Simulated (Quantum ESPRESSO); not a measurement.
# CsI (Pm-3m): potentials for phonons, part 3 of 3

Wanted: the same phonon run on CsI (Pm-3m) at several levels.

Quantum ESPRESSO 7.5; DFT LDA, scalar-relativistic, plane waves, PseudoDojo norm-conserving pseudopotentials.

So far. Step 6 (Zone-centre analysis): The rule moves no optical mode by more than 0.1 cm⁻¹. Step 7 (The LO-TO splitting (1 0 0)): The field moves one mode, from 68 to 94 cm⁻¹; the others stay. The relaxed cell has a = 4.401 Å (conventional setting).

### Step 9. Ground state, LDA, GBRV ultrasoft

Level of this step: DFT LDA, scalar-relativistic, plane waves, GBRV ultrasoft pseudopotentials (Quantum ESPRESSO).

scf.in reads:

```
&control
   calculation = 'scf'
   prefix = 'x'
   outdir = './tmp'
   pseudo_dir = './pseudo'
   tprnfor = .true.
   tstress = .true.
/
&system
   ibrav = 0
   nat = 2
   ntyp = 2
   ecutwfc = 40.0
   ecutrho = 240.0
   occupations = 'fixed'
   nbnd = 10
/
&electrons
   conv_thr = 1.0d-12
   mixing_beta = 0.7
   electron_maxstep = 100
/
ATOMIC_SPECIES
 Cs    132.9055  Cs.upf
 I     126.9045  I.upf
CELL_PARAMETERS angstrom
     4.400905386    0.000000000    0.000000000
     0.000000000    4.400905386    0.000000000
     0.000000000    0.000000000    4.400905386
ATOMIC_POSITIONS crystal
 Cs     0.000000000   0.000000000   0.000000000
 I      0.500000000   0.500000000   0.500000000
K_POINTS automatic
 4 4 4 0 0 0
```

Started as:

```bash
> OMP_NUM_THREADS=1 mpirun -n 4 pw.x -nk 4 -in scf.in > scf.out
```

The log of the run:

```text
[banners, grids, parts of the stress and lines that vanish by symmetry left out]
[banner, memory and clock lines left out]
Program PWSCF v.7.5

[...]
kinetic-energy cutoff     =      40.0000  Ry
     charge density cutoff     =     240.0000  Ry
     scf convergence threshold =      1.0E-12
[...]
Exchange-correlation= SLA  PZ   NOGX NOGC
                           (   1   1   0   0   0   0   0)
[...]
48 Sym. Ops., with inversion, found
[...]
number of k points=    10
[...]
c_bands:  1 eigenvalues not converged
[...]
End of self-consistent calculation
[...]
highest occupied, lowest unoccupied level (ev):     3.8186    7.6167
!    total energy              =    -127.95679139 Ry
[...]
convergence has been achieved in  12 iterations
[...]
atom    1 type  1   force =     0.00000000    0.00000000    0.00000000
     atom    2 type  2   force =     0.00000000    0.00000000    0.00000000
     Total force =     0.000000     Total SCF correction =     0.000000
[...]
total   stress  (Ry/bohr**3)                   (kbar)     P=       -0.36
[...]
XML data file, charge density, pseudopotentials, collected wavefunctions
```

The job ended after 4.4 s (4 MPI ranks of Arm Neoverse V1, shared host).

This step gave:

```yaml
volume_per_atom: 42.62 Å³
pressure: -0.036 GPa
gap_on_the_k_mesh: 3.798 eV
```

### Step 10. Zone-centre response, LDA, GBRV ultrasoft

It starts from a fresh copy of the ground state of step 9.

ph.in reads:

```
phonons
&inputph
   prefix = 'x'
   outdir = './tmp'
   fildyn = 'g.dyn'
   tr2_ph = 1.0d-18
   epsil = .true.
/
0.000000000000 0.000000000000 0.000000000000
```

Started as:

```bash
> OMP_NUM_THREADS=1 mpirun -n 4 ph.x -nk 4 -in ph.in > ph.out
```

The log of the run:

```text
[banners, grids, parts of the stress and lines that vanish by symmetry left out]
[banner, memory and clock lines left out]
Program PHONON v.7.5

[...]
Exchange-correlation= PZ
                           (   1   1   0   0   0   0   0)
[...]
kinetic-energy cut-off    =      40.0000  Ry
     charge density cut-off    =     240.0000  Ry
     convergence threshold     =      1.0E-18
[...]
Exchange-correlation= PZ
                           (   1   1   0   0   0   0   0)
[...]
q = (   0.0000000   0.0000000   0.0000000 )
     49 Sym.Ops. (with q -> -q+G )
     G cutoff =  420.4683  (  36137 G-vectors)     FFT grid: ( 45, 45, 45)
     G cutoff =  280.3122  (  19597 G-vectors)  smooth grid: ( 36, 36, 36)
     number of k points=    10
[...]
Mode symmetry, O_h (m-3m)  point group:
[...]
Dielectric constant
[...]
End of electric fields calculation
          Dielectric constant in cartesian axis
[...]
Ey  (        0.00000        1.31370        0.00000 )
      Ez  (        0.00000        0.00000        1.31370 )
           atom    2  I     Mean Z*:       -1.40206
      Ex  (       -1.40206        0.00000        0.00000 )
      Ey  (        0.00000       -1.40206        0.00000 )
      Ez  (        0.00000        0.00000       -1.40206 )
          Effective charges Sum: Mean:       -0.08836
[...]
Effective charges (d Force / dE) in cartesian axis with asr applied:
           atom    1  Cs    Mean Z*:        1.35788
[...]
atom    2  I     Mean Z*:       -1.35788
[...]
q = (    0.000000000   0.000000000   0.000000000 )
[...]
freq (    1) =      -0.135712 [THz] =      -4.526871 [cm-1]
     freq (    2) =      -0.135712 [THz] =      -4.526871 [cm-1]
     freq (    3) =      -0.135712 [THz] =      -4.526871 [cm-1]
     freq (    4) =       2.028997 [THz] =      67.680041 [cm-1]
     freq (    5) =       2.028997 [THz] =      67.680041 [cm-1]
     freq (    6) =       2.028997 [THz] =      67.680041 [cm-1]
[...]
Mode symmetry, O_h (m-3m)  point group:
     freq (   1-   3) =         -4.5  [cm-1]   --> T_1u G_15  G_4- I
     freq (   4-   6) =         67.7  [cm-1]   --> T_1u G_15  G_4- I
```

Run time: 58 s. Hardware: 4 MPI ranks.

This step gave:

| Quantity | Value |
| --- | --- |
| miss of the charge sum rule | 0.08836 e |
| largest acoustic frequency at the zone centre before the sum rule | -4.53 cm⁻¹ |
| highest optical zone-centre mode (no LO-TO term) | 67.68 cm⁻¹ |
| lowest optical zone-centre mode | 67.68 cm⁻¹ |
| mean high-frequency dielectric constant | 3.849 |
| largest Born charge in size (third of the trace) | 1.402 e |

Born charge (rows field, columns displacement), before the sum rule (e), principal values of the symmetric part by kind of site:

| atom | atoms with these values | low | middle | high | mean |
| --- | --- | --- | --- | --- | --- |
| Cs1 | 1 | 1.31 | 1.31 | 1.31 | 1.31 |
| I2 | 1 | -1.40 | -1.40 | -1.40 | -1.40 |

In full for Cs1:

```
1.31 0.00 0.00
0.00 1.31 0.00
0.00 0.00 1.31
```

The acoustic modes at Γ come out as far as 4.5 cm⁻¹ from zero, where they should vanish, a small numerical error; the Born charges miss their sum rule by 0.088 e, too much: mesh or cutoff is short for the field response.

### Step 11. Zone-centre analysis, LDA, GBRV ultrasoft

dynmat.in reads:

```
&input
   fildyn = 'g.dyn'
   asr = 'simple'
   fileig = 'dynmat.eig'
   lperm = .true.
/
```

Started as:

```bash
> dynmat.x -in dynmat.in > dynmat.out
```

The log of the run:

```text
[banners, grids, parts of the stress and lines that vanish by symmetry left out]
[banner, memory and clock lines left out]
Program DYNMAT v.7.5

     Reading Dynamical Matrix from file g.dyn
     ...Force constants read
     ...epsilon and Z* read
     A direction for q was not specified:TO-LO splitting will be absent

     Polarizability (A^3 units)
     multiply by 0.512938 for Clausius-Mossotti correction
        19.322235    0.000000    0.000000
         0.000000   19.322235    0.000000
[...]
IR activities are in (D/A)^2/amu units

# mode   [cm-1]    [THz]      IR
    1     -0.00   -0.0000    0.0000
    2     -0.00   -0.0000    0.0000
    3      0.00    0.0000    0.0000
    4     67.83    2.0334    0.6553
    5     67.83    2.0334    0.6553
    6     67.83    2.0334    0.6553

Electronic dielectric permittivity tensor (relative, adimensional)
[...]
... with zone-center polar mode contributions
[...]
0.000000    7.412655   -0.000000
         0.000000   -0.000000    7.412655
```

Wall time 0.45 s (1 thread).

This step gave:

```yaml
highest_optical_zone_centre_mode_no_lo_to_term: 67.83 cm⁻¹
lowest_optical_zone_centre_mode: 67.83 cm⁻¹
mean_static_dielectric_constant: 7.413
```

Unit eigenvectors of the mass-weighted matrix after the sum rule; no LO-TO term. Modes at Γ, with each element's share of the kinetic energy:

| mode | frequency (cm⁻¹) | symmetry | Cs % | I % |
| --- | --- | --- | --- | --- |
| 1 | 0.0 | acoustic | 51 | 49 |
| 2 | 0.0 | acoustic | 51 | 49 |
| 3 | 0.0 | acoustic | 51 | 49 |
| 4 | 67.8 | T1u | 49 | 51 |
| 5 | 67.8 | T1u | 49 | 51 |
| 6 | 67.8 | T1u | 49 | 51 |

With LDA and GBRV ultrasoft the highest optical mode lies at 68 cm⁻¹, -0.2 % from the first level, in a cell of the same volume.

### Step 12. Modes along a direction of q (0 0 1)

dynmat.in reads:

```
&input
   fildyn = 'g.dyn'
   asr = 'simple'
   fileig = 'dynmat.eig'
   q(1) = 0.0
   q(2) = 0.0
   q(3) = 1.0
/
```

Started as:

```bash
> dynmat.x -in dynmat.in > dynmat.out
```

The log of the run:

```text
[banner, memory and clock lines left out]
Program DYNMAT v.7.5

     Reading Dynamical Matrix from file g.dyn
     ...Force constants read
     ...epsilon and Z* read

     Polarizability (A^3 units)
     multiply by 0.512938 for Clausius-Mossotti correction
        19.322235    0.000000    0.000000
         0.000000   19.322235    0.000000
         0.000000    0.000000   19.322235

     IR activities are in (D/A)^2/amu units

# mode   [cm-1]    [THz]      IR
    1     -0.00   -0.0000    0.0000
    2     -0.00   -0.0000    0.0000
    3      0.00    0.0000    0.0000
    4     67.83    2.0334    0.6553
    5     67.83    2.0334    0.6553
    6     94.13    2.8220    0.6553
```

The job ended after 0.46 s (1 thread).

Read from the output:

* highest mode moved by the LO-TO term: 94.13 cm⁻¹

Zone-centre frequencies as printed; negative means imaginary. Modes:

| mode | frequency (cm⁻¹) |
| --- | --- |
| 1 | 0 |
| 2 | 0 |
| 3 | 0 |
| 4 | 67.83 |
| 5 | 67.83 |
| 6 | 94.13 |

The field moves one mode, from 68 to 94 cm⁻¹; the others stay.

### Step 13. All levels side by side

Simple sum rule. Levels:

| functional | potentials | ecutwfc (Ry) | k mesh | volume (Å³/atom) | pressure (GPa) | gap (eV) | optical mode 1 (cm⁻¹) | optical mode 2 (cm⁻¹) | optical mode 3 (cm⁻¹) | mean ε∞ | CPU time (s) |
| --- | --- | --- | --- | --- | --- | --- | --- | --- | --- | --- | --- |
| LDA | PseudoDojo norm-conserving | 62 | 4x4x4 | 42.63 | -0.04 | 3.8 | 67.99 | 67.99 | 67.99 | 3.829 | 245.7 |
| LDA | GBRV ultrasoft | 40 | 4x4x4 | 42.62 | -0.04 | 3.798 | 67.83 | 67.83 | 67.83 | 3.849 | 249.6 |

### Step 14. What came out

```json
{
 "space group after relaxation": "Pm-3m",
 "volume per atom": "42.6 Å³",
 "gap on the k-mesh": "3.80 eV",
 "highest optical zone-centre mode (no LO-TO term)": "68.0 cm⁻¹",
 "highest mode moved by the LO-TO term (probably not converged in the k mesh)": "94.4 cm⁻¹",
 "mean high-frequency dielectric constant (probably not converged in the k mesh)": "3.83",
 "largest Born charge in size (third of the trace) (probably not converged in the k mesh)": "1.40 e",
 "mean static dielectric constant (probably not converged in the k mesh)": "7.38",
 "imaginary optical modes at the zone centre, first level (no q mesh in this session)": "none",
 "highest listed optical mode, LDA with PseudoDojo NC": "67.99 cm⁻¹",
 "highest listed optical mode, LDA with GBRV ultrasoft": "67.83 cm⁻¹"
}
```

Counted from their means, the levels span 0.0 % in volume and 0.2 % in the highest listed mode, with one functional throughout. Left out of this account: PBE with PseudoDojo NC, since it is gradient-corrected and no frozen-mode check or second program bears its response out. What is said of the levels holds for those shown. At the LDA level the optical modes of CsI (Pm-3m) at the zone centre (no LO-TO term) lie at 68 cm⁻¹. Along the directions run, the highest mode that the macroscopic field moves lies at 94 cm⁻¹. Lattice motion raises the mean dielectric constant from 3.829 to 7.378. The Born charges miss their sum rule by 0.075 e, a sign that the k mesh or the cutoff is short for the field response. ε∞, the Born charges and what follows from them are probably not converged in the k mesh. The Lyddane-Sachs-Teller relation holds: (ωLO/ωTO)² is 1.93 and ε₀/ε∞ is 1.93. These are harmonic frequencies at zero temperature: anharmonic shifts and linewidths and thermal expansion are left out. Spin-orbit coupling is left out, which can matter for the heavy elements here. The relaxation ran at 62 Ry, under the 70 Ry recommended for these files; the stress of so short a basis can leave the cell about one per cent too small. The LDA runs differ in the fit of the correlation energy, Perdew-Zunger in some and Perdew-Wang in others.

[Host names and launcher messages were left out of these logs when they were recorded.]

[Logs are printed without paths, hosts, clocks, repeated set-up lines and the standing remarks that a program may print on its own settings, such as how far it seeks lower states.]

[Hosts, paths, dates, database ids (printed as entryN), source tags and the programs' standing remarks are cut or masked in the printed files.]
